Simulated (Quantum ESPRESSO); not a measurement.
Below: the vibrational modes at Γ of SiC (Moissanite 3C), space group F-43m.

Level of theory: DFT LDA, scalar-relativistic, plane waves, PseudoDojo norm-conserving pseudopotentials, in Quantum ESPRESSO 7.5. Run with cutoff 90 Ry, 12×12×12 k-mesh, fixed occupations, acoustic sum rule “simple”.

Unit eigenvectors of the mass-weighted matrix after the sum rule; no LO-TO term. The modes at Γ (shares of kinetic energy by element, %):

```
mode  frequency (cm⁻¹)  symmetry  Si %  C %
   1               0.0  acoustic    70   30
   2               0.0  acoustic    70   30
   3               0.0  acoustic    70   30
   4             798.1        T2    30   70
   5             798.1        T2    30   70
   6             798.1        T2    30   70
```

Displacements in mode 5 (798.1 cm⁻¹), the largest set to 1:
```
Si1  0.00  0.00 -0.43
C2   0.00  0.00  1.00
```

Q: What are the main numbers here, and why do they look so?

2 atoms give 6 modes, of which three are translations at zero and 3 are optical. In the optical mode the centre of mass rests, so C takes the share M(Si)/(M(C) + M(Si)) = 70 % of the kinetic energy. The highest mode in this list at Γ, 798.1 cm⁻¹, is mostly motion of C (70 % of the kinetic energy).

Measured cost of this study's runs, whether or not they are used above (LDA, SiC, 2 atoms, k-mesh 12×12×12, cutoff 90 Ry), on shared hosts:

| program | run | hardware | wall time |
| --- | --- | --- | --- |
| Quantum ESPRESSO's pw.x | SCF | 4 MPI ranks of Intel Xeon at 2.80GHz (Skylake/Cascade Lake) | 7.4 s |
| Quantum ESPRESSO's ph.x | phonons by linear response | 4 MPI ranks of Intel Xeon at 2.80GHz (Skylake/Cascade Lake) | 42 s |
| Quantum ESPRESSO's dynmat.x | zone-centre modes, IR and Raman | 1 thread of Intel Xeon at 2.80GHz (Skylake/Cascade Lake) | 0.59 s |

Each time is that of one step. Some steps read the files of earlier runs, which need not all be listed here.

[Host names and launcher messages were left out of these logs when they were recorded.]

[Logs are printed without paths, hosts, clocks, repeated set-up lines and the standing remarks that a program may print on its own settings, such as how far it seeks lower states.]

[Hosts, paths, dates, database ids (printed as entryN), source tags and the programs' standing remarks are cut or masked in the printed files.]
